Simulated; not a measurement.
# Charge state −1 of In_Zn in ZnO (P6_3mc)

How does the lattice of ZnO (P6_3mc) respond to In_Zn at charge −1, and which states lie at the filling edge? The model is a cell of 72 host atoms with 1 Zn taken out and 1 In put in.

Calculated with an electronic-structure code; plane-wave PAW DFT, r2SCAN; relaxation and single points of a defect supercell at fixed charge in a uniform background.

**1. The starting structure**

The cell holds 72 atoms: 35 Zn, 36 O and 1 In. Its edges and angles: a = 9.705 Å, b = 9.705 Å, c = 10.424 Å, α = 90.0°, β = 90.0°, γ = 120.0°. It derives from ZnO (space group P6_3mc). Nearest the centre at fractional (0.444, 0.556, 0.500): In38 at 0.00 Å, O11 at 1.97 Å, O43 at 1.97 Å, O35 at 1.97 Å, O40 at 1.98 Å, Zn9 at 3.21 Å, Zn41 at 3.21 Å, Zn13 at 3.21 Å. The cell carries charge −1.

The host's dielectric constants go in as inputs: (5.30, 5.30, 5.34) for the electrons alone, (10.07, 10.07, 10.93) with the ions, from a response run on this crystal (DFPT, PBEsol) at that run's own cell.

The cell's shortest repeat is 9.7 Å.

Spin is on, and the cell's moment is fixed at 2 μB.

**2. Relaxation, r2SCAN**

Random displacements of about 0.05 Å break the site symmetry at the start, so that the relaxation can reach a distorted minimum if there is one. Forces are taken at one point at (¼, ¼, ¼). The cell holds 1 electron more than the neutral one, with a uniform background that keeps it neutral on the whole. The moment is locked at 2 μB to get this spin state; other moments, where tried, are runs of their own.

File qm1_M2.relax/input.yaml:

```yaml
crystal:
  lattice:
    - [9.70468648, 0.0, 0.0]
    - [-4.85234324, 8.40450503, 0.0]
    - [0.0, 0.0, 10.424417]
  atoms:
    - { symbol: Zn, position: [0.22222222, 0.11111111, 0.25020876] }
    - { symbol: Zn, position: [0.11111111, 0.22222222, 0.00020876] }
    - { symbol: O, position: [0.22222222, 0.11111111, 0.43994624] }
    - { symbol: O, position: [0.11111111, 0.22222222, 0.18994624] }
    - { symbol: Zn, position: [0.22222222, 0.11111111, 0.75020876] }
    - { symbol: Zn, position: [0.11111111, 0.22222222, 0.50020876] }
    - { symbol: O, position: [0.22222222, 0.11111111, 0.93994624] }
    - { symbol: O, position: [0.11111111, 0.22222222, 0.68994624] }
    - { symbol: Zn, position: [0.22222222, 0.44444444, 0.25020876] }
    - { symbol: Zn, position: [0.11111111, 0.55555556, 0.00020876] }
    - { symbol: O, position: [0.22222222, 0.44444444, 0.43994624] }
    - { symbol: O, position: [0.11111111, 0.55555556, 0.18994624] }
    - { symbol: Zn, position: [0.22222222, 0.44444444, 0.75020876] }
    - { symbol: Zn, position: [0.11111111, 0.55555556, 0.50020876] }
    - { symbol: O, position: [0.22222222, 0.44444444, 0.93994624] }
    - { symbol: O, position: [0.11111111, 0.55555556, 0.68994624] }
    - { symbol: Zn, position: [0.22222222, 0.77777778, 0.25020876] }
    - { symbol: Zn, position: [0.11111111, 0.88888889, 0.00020876] }
    - { symbol: O, position: [0.22222222, 0.77777778, 0.43994624] }
    - { symbol: O, position: [0.11111111, 0.88888889, 0.18994624] }
    - { symbol: Zn, position: [0.22222222, 0.77777778, 0.75020876] }
    - { symbol: Zn, position: [0.11111111, 0.88888889, 0.50020876] }
    - { symbol: O, position: [0.22222222, 0.77777778, 0.93994624] }
    - { symbol: O, position: [0.11111111, 0.88888889, 0.68994624] }
    - { symbol: Zn, position: [0.55555556, 0.11111111, 0.25020876] }
    - { symbol: Zn, position: [0.44444444, 0.22222222, 0.00020876] }
    - { symbol: O, position: [0.55555556, 0.11111111, 0.43994624] }
    - { symbol: O, position: [0.44444444, 0.22222222, 0.18994624] }
    - { symbol: Zn, position: [0.55555556, 0.11111111, 0.75020876] }
    - { symbol: Zn, position: [0.44444444, 0.22222222, 0.50020876] }
    - { symbol: O, position: [0.55555556, 0.11111111, 0.93994624] }
    - { symbol: O, position: [0.44444444, 0.22222222, 0.68994624] }
    - { symbol: Zn, position: [0.55555556, 0.44444444, 0.25020876] }
    - { symbol: Zn, position: [0.44444444, 0.55555556, 0.00020876] }
    - { symbol: O, position: [0.55555556, 0.44444444, 0.43994624] }
    - { symbol: O, position: [0.44444444, 0.55555556, 0.18994624] }
    - { symbol: Zn, position: [0.55555556, 0.44444444, 0.75020876] }
    - { symbol: In, position: [0.44444444, 0.55555556, 0.50020876] }
    - { symbol: O, position: [0.55555556, 0.44444444, 0.93994624] }
    - { symbol: O, position: [0.44444444, 0.55555556, 0.68994624] }
    - { symbol: Zn, position: [0.55555556, 0.77777778, 0.25020876] }
    - { symbol: Zn, position: [0.44444444, 0.88888889, 0.00020876] }
    - { symbol: O, position: [0.55555556, 0.77777778, 0.43994624] }
    - { symbol: O, position: [0.44444444, 0.88888889, 0.18994624] }
    - { symbol: Zn, position: [0.55555556, 0.77777778, 0.75020876] }
    - { symbol: Zn, position: [0.44444444, 0.88888889, 0.50020876] }
    - { symbol: O, position: [0.55555556, 0.77777778, 0.93994624] }
    - { symbol: O, position: [0.44444444, 0.88888889, 0.68994624] }
    - { symbol: Zn, position: [0.88888889, 0.11111111, 0.25020876] }
    - { symbol: Zn, position: [0.77777778, 0.22222222, 0.00020876] }
    - { symbol: O, position: [0.88888889, 0.11111111, 0.43994624] }
    - { symbol: O, position: [0.77777778, 0.22222222, 0.18994624] }
    - { symbol: Zn, position: [0.88888889, 0.11111111, 0.75020876] }
    - { symbol: Zn, position: [0.77777778, 0.22222222, 0.50020876] }
    - { symbol: O, position: [0.88888889, 0.11111111, 0.93994624] }
    - { symbol: O, position: [0.77777778, 0.22222222, 0.68994624] }
    - { symbol: Zn, position: [0.88888889, 0.44444444, 0.25020876] }
    - { symbol: Zn, position: [0.77777778, 0.55555556, 0.00020876] }
    - { symbol: O, position: [0.88888889, 0.44444444, 0.43994624] }
    - { symbol: O, position: [0.77777778, 0.55555556, 0.18994624] }
    - { symbol: Zn, position: [0.88888889, 0.44444444, 0.75020876] }
    - { symbol: Zn, position: [0.77777778, 0.55555556, 0.50020876] }
    - { symbol: O, position: [0.88888889, 0.44444444, 0.93994624] }
    - { symbol: O, position: [0.77777778, 0.55555556, 0.68994624] }
    - { symbol: Zn, position: [0.88888889, 0.77777778, 0.25020876] }
    - { symbol: Zn, position: [0.77777778, 0.88888889, 0.00020876] }
    - { symbol: O, position: [0.88888889, 0.77777778, 0.43994624] }
    - { symbol: O, position: [0.77777778, 0.88888889, 0.18994624] }
    - { symbol: Zn, position: [0.88888889, 0.77777778, 0.75020876] }
    - { symbol: Zn, position: [0.77777778, 0.88888889, 0.50020876] }
    - { symbol: O, position: [0.88888889, 0.77777778, 0.93994624] }
    - { symbol: O, position: [0.77777778, 0.88888889, 0.68994624] }
  host:
    repeats: [3, 3, 2]
    atoms:
      - { symbol: Zn, position: [0.66666667, 0.33333333, 0.50041752] }
      - { symbol: Zn, position: [0.33333333, 0.66666667, 0.00041752] }
      - { symbol: O, position: [0.66666667, 0.33333333, 0.87989248] }
      - { symbol: O, position: [0.33333333, 0.66666667, 0.37989248] }
total_charge: -1
basis:
  ecutwfc: 500
  xc_grid: 2
hamiltonian:
  xc: r2scan
  pseudopotentials: { kind: paw, paw: { folder: soft_1 } }
kpoints:
  mp_grid: { grid: [1, 1, 1], shift: [0.25, 0.25, 0.25] }
magnetization:
  spin_polarized: true
  initial_magnetization: 2
  spin_locking: { lock_magnetization: hard }
scf:
  occupations: { method: fixed }
  max_iter: 80
output:
  forces: true
  charged_corrections:
    epsilon: [5.3, 5.3, 5.34]
    static_epsilon: [10.07, 10.07, 10.93]
    defect_position: [0.444444, 0.555556, 0.500209]
relax:
  f_tol: 0.02
  max_steps: 80
  random_displacement: { amplitude: 0.05, seed: 2927 }
checkpoint:
  write: "../qm1_M2.relax.run"
  compress: false
  write_wavefunctions: true
  write_every: 100000
```

On the command line:

```sh
> dft run input.yaml --threads 4 --pin off --max-ram 15073MiB --backend cpu --events-out ev --progress --plain --runs-dir out
```

Numbers of over 12 decimals in the logs are rounded to 6 here.

The program printed:

```text
[... repeated set-up lines and file paths are left out, and long positions are rounded to six places ...]
Warning: This run holds its total moment fixed (magnetization.spin_locking.lock_magnetization: hard) and mixes its density by anderson or broyden (scf.mixing.algorithm, typed or taken by auto). [...]
Engine: dft, aarch64-unknown-linux-gnu
Pseudopotentials: kind: paw
Pseudopotential: Zn, paw, valence charge 12, recommended cutoff 500 eV (meta_gga), soft_1/Zn.paw
Pseudopotential: O, paw, valence charge 6, recommended cutoff 500 eV (meta_gga), soft_1/O.paw
Pseudopotential: In, paw, valence charge 13, recommended cutoff 500 eV (meta_gga), soft_1/In.paw
Functional definition: r2SCAN
  parameter k0 = 0.174
  parameter k1 = 0.065
  parameter a1 = 4.9479
  exchange = r2scan_x(k0 = k0, k1 = k1, a1 = a1)
  correlation = r2scan_c
Crystal: 72 atoms, lattice volume = 850.248 Å³
Basis set: ecut = 500 eV, 21561 PW (Γ), exchange–correlation on 144×144×160 points (8 copies of the dense FFT grid, shifted against one another)
Bands: 398, of which v1, the nominal top of the filled ones, is band 325 counted from 1 (324 counted from 0)
Symmetry: 1 space group operations
k-points: 1
Non-local potential: Zn, projectors of the file, l = 0: 2, l = 1: 2, l = 2: 3, l = 3: 1
Non-local potential: O, projectors of the file, l = 0: 2, l = 1: 2, l = 2: 1
Non-local potential: In, projectors of the file, l = 0: 2, l = 1: 2, l = 2: 2, l = 3: 1
PAW form: soft (Blöchl's): semilocal exchange-correlation on the pseudo side does not see the compensation charge
PAW frozen core: Zn, regenerated for the run's functional (the file was generated under x = pbe(κ = 0.804, μ = 0.219515), c = pbe(β = 0.066725))
PAW frozen core: O, regenerated for the run's functional (the file was generated under x = pbe(κ = 0.804, μ = 0.219515), c = pbe(β = 0.066725))
PAW frozen core: In, regenerated for the run's functional (the file was generated under x = pbe(κ = 0.804, μ = 0.219515), c = pbe(β = 0.066725))
PAW one-centre angular grid: Zn, 590 points (default); XC on 160 Gauss nodes
PAW one-centre angular grid: O, 302 points (default); XC on 160 Gauss nodes
PAW one-centre angular grid: In, 590 points (default); XC on 160 Gauss nodes
Initial density: superposition of atomic densities (chi_scale 0.1, normalization cell, long waves kept (reshape's long-wave potential 0.05 eV rms))
Starting moments: Σ|m| = 2 μB on 72 of 72 sites
Initial wavefunctions: pseudopotential atomic-orbital guess
Functional: x = r2scan, c = r2scan; τ floored in thin density (d = 2e-4 eV/Å³)
SCF iter   1: F=—  HF=-142505.062020 eV  |F-HF|=—  |Δ(HF+E_count)|=         —  Δρ=6.01e-2 (↑5.52e-2 ↓6.01e-2)  dr2=5.88e1  dr2_τ=4.10e-1  dr2_m=5.98e-2  M=2.000 μB ∫|m|=2.002 μB  β_m=1.20  ethr=3.10e-3  ⟨swp⟩=5.0  Hψ=2912  notcnv=0  defer=140
preconditioner: auto → Resta (q_TF=auto, 2.609 Å⁻¹)  ε∞=5.7  [insulator: Δε(μ)=0.165 eV  Ē_g=14.991 eV  n_scr=242 (ndim 8)  ℏωp=32.5 eV  f_vac=0.000  ε∞_Penn≈5.7]
spin=Collinear: Resta preconditioning applied to the charge; magnetization (m = ρ↑ − ρ↓) channel mixes plain (no charge-response kernel on spin).
SCF iter   2: F=—  HF=-142493.032933 eV  |F-HF|=—  |Δ(HF+E_count)|=    1.20e1  Δρ=3.09e-2 (↑3.09e-2 ↓3.04e-2)  dr2=1.89e1  dr2_τ=8.25e-2  dr2_m=1.04e-3  M=2.000 μB ∫|m|=2.046 μB  β_m=1.20  ethr=3.10e-3  ⟨swp⟩=2.0  Hψ=1445  notcnv=0  defer=139  κ⁻¹=1.0e0(r=1)
SCF iter   3: F=—  HF=-142491.218830 eV  |F-HF|=—  |Δ(HF+E_count)|=    1.81e0  Δρ=8.71e-3 (↑8.47e-3 ↓8.71e-3)  dr2=2.33e0  dr2_τ=1.44e-2  dr2_m=3.51e-3  M=2.000 μB ∫|m|=2.094 μB  β_m=1.20  ethr=2.91e-3  ⟨swp⟩=2.0  Hψ=1207  notcnv=0  defer=140  κ⁻¹=1.9e-2(r=2)
SCF iter   4: F=—  HF=-142490.845527 eV  |F-HF|=—  |Δ(HF+E_count)|=   3.73e-1  Δρ=4.40e-3 (↑4.02e-3 ↓4.40e-3)  dr2=4.26e-1  dr2_τ=5.47e-3  dr2_m=4.55e-3  M=2.000 μB ∫|m|=2.093 μB  β_m=1.20  ethr=3.59e-4  ⟨swp⟩=2.0  Hψ=1336  notcnv=0  defer=142  κ⁻¹=9.8e-3(r=3)
SCF iter   5: F=—  HF=-142491.129493 eV  |F-HF|=—  |Δ(HF+E_count)|=   2.84e-1  Δρ=3.43e-3 (↑3.43e-3 ↓3.20e-3)  dr2=1.58e-1  dr2_τ=1.33e-3  dr2_m=2.83e-4  M=2.000 μB ∫|m|=2.098 μB  β_m=1.20  ethr=6.55e-5  ⟨swp⟩=2.0  Hψ=1232  notcnv=0  defer=142  κ⁻¹=9.1e-4(r=4)
SCF iter   6: F=—  HF=-142491.218098 eV  |F-HF|=—  |Δ(HF+E_count)|=   8.86e-2  Δρ=1.42e-3 (↑9.86e-4 ↓1.42e-3)  dr2=2.84e-2  dr2_τ=2.25e-4  dr2_m=6.51e-4  M=2.000 μB ∫|m|=2.099 μB  β_m=1.20  ethr=2.43e-5  ⟨swp⟩=2.5  Hψ=1273  notcnv=0  defer=142  κ⁻¹=4.9e-4(r=5)
SCF iter   7: F=—  HF=-142491.201981 eV  |F-HF|=—  |Δ(HF+E_count)|=   1.61e-2  Δρ=4.60e-4 (↑4.60e-4 ↓4.59e-4)  dr2=4.17e-3  dr2_τ=3.88e-5  dr2_m=4.30e-6  M=2.000 μB ∫|m|=2.096 μB  β_m=1.20  ethr=4.37e-6  ⟨swp⟩=3.0  Hψ=1239  notcnv=0  defer=142  κ⁻¹=2.8e-5(r=6)
SCF iter   8: F=—  HF=-142491.205671 eV  |F-HF|=—  |Δ(HF+E_count)|=   3.69e-3  Δρ=2.86e-4 (↑2.86e-4 ↓2.84e-4)  dr2=8.38e-4  dr2_τ=1.09e-5  dr2_m=2.07e-6  M=2.000 μB ∫|m|=2.096 μB  β_m=1.20  ethr=6.41e-7  ⟨swp⟩=2.0  Hψ=1346  notcnv=0  defer=142  κ⁻¹=9.3e-6(r=7)
SCF iter   9: F=—  HF=-142491.211790 eV  |F-HF|=—  |Δ(HF+E_count)|=   6.12e-3  Δρ=3.08e-4 (↑3.08e-4 ↓2.96e-4)  dr2=1.41e-3  dr2_τ=3.90e-6  dr2_m=5.69e-7  M=2.000 μB ∫|m|=2.095 μB  β_m=1.20  ethr=1.29e-7  ⟨swp⟩=2.0  Hψ=1314  notcnv=0  defer=142  κ⁻¹=1.2e-6(r=8)
[...]
relax step   6: F+E_penalty+E_count = -142492.81709779 eV  Δ(F+E_penalty+E_count) = -6.781e-4 eV  max|allowed force component| = 6.641e-3 eV/Å  Δτ_max = 0.0051 Å  (8 SCF iters, accepted)
NSCF: frozen V_eff on 1 k-points
the band table was solved once a step of the walk had ended and its energy, with any forces and stress, was formed, with the checks that follow a solve (3115 applications of the Hamiltonian). They found nothing against the state; [...]
iter 1 solved again at ethr=7.06e-12 eV; its pass at ethr=3.10e-3 eV (dr2=4.59e-8 eV) is discarded
SCF iter   1: F=—  HF=-142492.817098 eV  |F-HF|=—  |Δ(HF+E_count)|=         —  Δρ=1.26e-6 (↑1.25e-6 ↓1.26e-6)  dr2=4.58e-8  dr2_τ=2.02e-10  dr2_m=1.96e-10  M=2.000 μB ∫|m|=2.109 μB  β_m=1.20  ethr=7.06e-12  ⟨swp⟩=1.0  Hψ=2210  notcnv=0
SCF iter   2: F=-142492.817098 eV  HF=-142492.817098 eV  |F-HF|=4.05e-9  |Δ(HF+E_count)|=   9.46e-9  Δρ=9.17e-7 (↑9.16e-7 ↓9.17e-7)  dr2=2.66e-8  dr2_τ=1.04e-10  dr2_m=1.12e-11  M=2.000 μB ∫|m|=2.109 μB  ethr=7.05e-12  ⟨swp⟩=3.0  Hψ=1465  notcnv=0
SCF 7 converged in 2 iterations: F = -142492.817098 eV  dr2 = 2.66e-8
NSCF: frozen V_eff on 1 k-points
the band table was solved once a step of the walk had ended and its energy, with any forces and stress, was formed, with the checks that follow a solve (2237 applications of the Hamiltonian). They found nothing against the state; [...]
SCF converged after 2 iterations
Stability not checked: this state was not tested for a lower state beside it, because the mixer in use, unlike msr1, does not test its closes by its own steps (another_mixer; see scf.mixing.algorithm and scf.lower_state_search)
Magnetization: 2.0000 μB (326.0000 up, 324.0000 down)
Absolute magnetization: 2.1193 μB (∫|ρ↑−ρ↓|, with the PAW one-centre terms)
Spin contamination: 0.0015 ħ² per cell (⟨S²⟩ above its minimum at these occupations)
Per-site moments (μB) at R_I (Å): [(0.00316227, 0.810879), (0.00341316, 0.809880), (0.021980, 0.809098), [... 69 left out ...]
Free energy (F): -142492.817098 eV
Harris-Foulkes:  -142492.817098 eV  (|F-HF|=4.05e-9)
Internal energy: -142492.817098 eV  (E = F + TS)
E sigma→0 (E₀):  -142492.817098 eV
Fermi energy:    9.821328 (↑ 10.086840, ↓ 6.890258) eV
--- Per-component energies (eV) ---
  E_band       = 887.533109
  E_kinetic    = 11441.714816
  E_local      = -78980.284819  (includes V_loc(G=0)·N_el)
  E_nonlocal   = 31315.072509
  E_hartree    = 29825.407811
  E_xc         = -5121.112595
  E_vxc        = -5549.743787  (∫ρ·V_xc dr)
  E_paw        = -77326.632402  (= ΣΔE_a)
  E_vpaw       = -17317.999842  (= ΣTr[D̂ρ^β])
  E_aug_tail   = 0.011366  (compensation charges beyond the density's cutoff)
  E_vtau       = 327.947970  (kinetic-family band-sum trace: ∫τ·v_τ [+ j·A + Jᵃ·Aᵃ] dr)
  E_ewald      = -53640.417862
  E_core_change = -6.575921  (= ΣΔE_core)
  E_smearing   = -0.000000  (= −TS)
  E_closure    = 0.000000  (closes the sum)
  E_deformation_potential = -14.341671  (in the stress; not in F)
  Σ components = -142492.817098   (vs F -142492.817098, Δ=0.00e0)
--- Forces (eV/Å), atoms counted from 1 ---
  atom   1  Zn    -0.00129926    -0.00159911     0.00015759
  atom   2  Zn     0.00165917    -0.00055049    -0.00026022
  [... 6 atoms left out ...]
  atom   9  Zn     0.00016501     0.00063903    -0.00378135
  [... 1 atom left out ...]
  atom  11  O     -0.00142531    -0.00150120    -0.00186951
  [... 1 atom left out ...]
  atom  13  Zn    -0.00063720     0.00153790     0.00304188
  [... 19 atoms left out ...]
  atom  33  Zn    -0.00353135     0.00099134    -0.00032721
  [... 1 atom left out ...]
  atom  35  O      0.00559903    -0.00184537    -0.00175379
  [... 2 atoms left out ...]
  atom  38  In    -0.00257198    -0.00080033     0.00464458
  [... 1 atom left out ...]
  atom  40  O     -0.00049251     0.00211753    -0.00298036
  atom  41  Zn    -0.00011581    -0.00336935    -0.00160823
  [... 1 atom left out ...]
  atom  43  O      0.00000062     0.00519086    -0.00338613
  [... 1 atom left out ...]
  atom  45  Zn    -0.00270736    -0.00068182     0.00062748
  [... 27 atoms left out ...]
  max |Σ_I F_I| component: 9.71e-3 eV/Å
--- Charged-cell corrections in eV (Makov–Payne, q = -1.000 e, ε = [10.070, 10.070, 10.930]) ---
  F (periodic)     = -142492.817098  (uncorrected; the corrections below are reported, never added to it)
  E_corr1          = +0.209311  (monopole, q²α_M/2ε̄L, of the cell on which ε is isotropic)
  F Makov-Payne    = -142492.607787  (F + E_corr1; no measured alignment; for a localised charge, not one spread in a band: unchecked)
  no potential alignment in this run, which stands beside a crystal: run the host's input off dft write-host-input, and read the two finished runs by dft place-levels (neither reads a slab, a wire or a sheet, whose cell leaves a vacuum)
--- Band table (eV) ---
  k-point 0 ↑: bands = ["-12.0298", "-11.9221", "-11.8900", "-11.8679", [... 390 left out ...] "17.9088", "17.9229", "17.9402", "18.0514"]
  k-point 0 ↓: bands = ["-11.9556", "-11.8418", "-11.8199", "-11.7891", [... 390 left out ...] "17.9602", "17.9722", "18.0002", "18.1241"]
--- Relaxed structure (6 steps of the walk, 6 accepted, 0 SCFs on fresh bases) ---
  F+E_penalty+E_count = -142492.81709779 eV   max|allowed force component| = 6.641e-3 eV/Å
  atoms:
    - { symbol: Zn, position: [0.221822, 0.110267, 0.250587] }
    - { symbol: Zn, position: [0.109403, 0.219074, 7.82066520928124e-5] }
    [... 6 atoms left out ...]
    - { symbol: Zn, position: [0.219136, 0.442248, 0.244504] }
    [... 1 atom left out ...]
    - { symbol: O, position: [0.208932, 0.438551, 0.434845] }
    [... 1 atom left out ...]
    - { symbol: Zn, position: [0.215739, 0.440855, 0.756408] }
    [... 19 atoms left out ...]
    - { symbol: Zn, position: [0.556751, 0.442308, 0.243458] }
    [... 1 atom left out ...]
    - { symbol: O, position: [0.563807, 0.436181, 0.433361] }
    [... 2 atoms left out ...]
    - { symbol: In, position: [0.445748, 0.554632, 0.503767] }
    [... 1 atom left out ...]
    - { symbol: O, position: [0.443427, 0.555215, 0.709157] }
    - { symbol: Zn, position: [0.556980, 0.780255, 0.243433] }
    [... 1 atom left out ...]
    - { symbol: O, position: [0.561403, 0.790917, 0.433656] }
    [... 1 atom left out ...]
    - { symbol: Zn, position: [0.558675, 0.783189, 0.756611] }
    [... 27 atoms left out ...]
```

Elapsed: 6.5 min, on 4 threads of Arm Neoverse V2, shared host; peak memory 5.1 GiB; 26 min of CPU time.

Relaxation path:

```csv
step,energy less that of the first step (eV),largest force component (eV/Å)
1,0.0000,3.3433
2,-1.0805,1.2444
3,-1.5968,0.1002
4,-1.6049,0.0247
5,-1.6054,0.0433
6,-1.6061,0.0066
```

The atoms that moved most (Å, from the sites as typed, ahead of the random displacement, the mean shift of all atoms taken out):

```csv
atom,dx,dy,dz,length
O40,-0.009,0.000,0.195,0.195
O35,0.119,-0.067,-0.074,0.155
O43,-0.008,0.113,-0.071,0.134
O11,-0.102,-0.047,-0.059,0.126
Zn13,-0.047,-0.028,0.059,0.080
Zn33,0.021,-0.015,-0.076,0.080
Zn41,0.001,0.023,-0.076,0.080
Zn45,0.003,0.048,0.061,0.078
```

The largest force component ends at 0.0066 eV/Å, within the tolerance of 0.02 eV/Å. The energy fell by 1.61 eV, counted from the randomly displaced start.

Neighbours of In38 at the end:

```csv
atom,distance (Å)
O11,2.116
O43,2.116
O35,2.119
O40,2.141
Zn37,3.242
Zn62,3.252
Zn30,3.256
Zn45,3.261
Zn70,3.262
O36,3.265
Zn13,3.267
Zn6,3.273
Zn46,3.282
Zn14,3.290
Zn33,3.299
Zn9,3.306
```

(Continued in part 2 of 2.)

[Logs are printed without paths, hosts, clocks, repeated set-up lines and the standing remarks that a program may print on its own settings, such as how far it seeks lower states.]

[Hosts, paths, dates, database ids (printed as entryN), source tags and the programs' standing remarks are cut or masked in the printed files.]

[A defect's name tells the site on which it was built; relaxed atoms can leave that site.]

[For some hosts the program warned that the k-mesh of the response run may be too coarse for force constants and the static dielectric constant; such warnings are not shown here.]
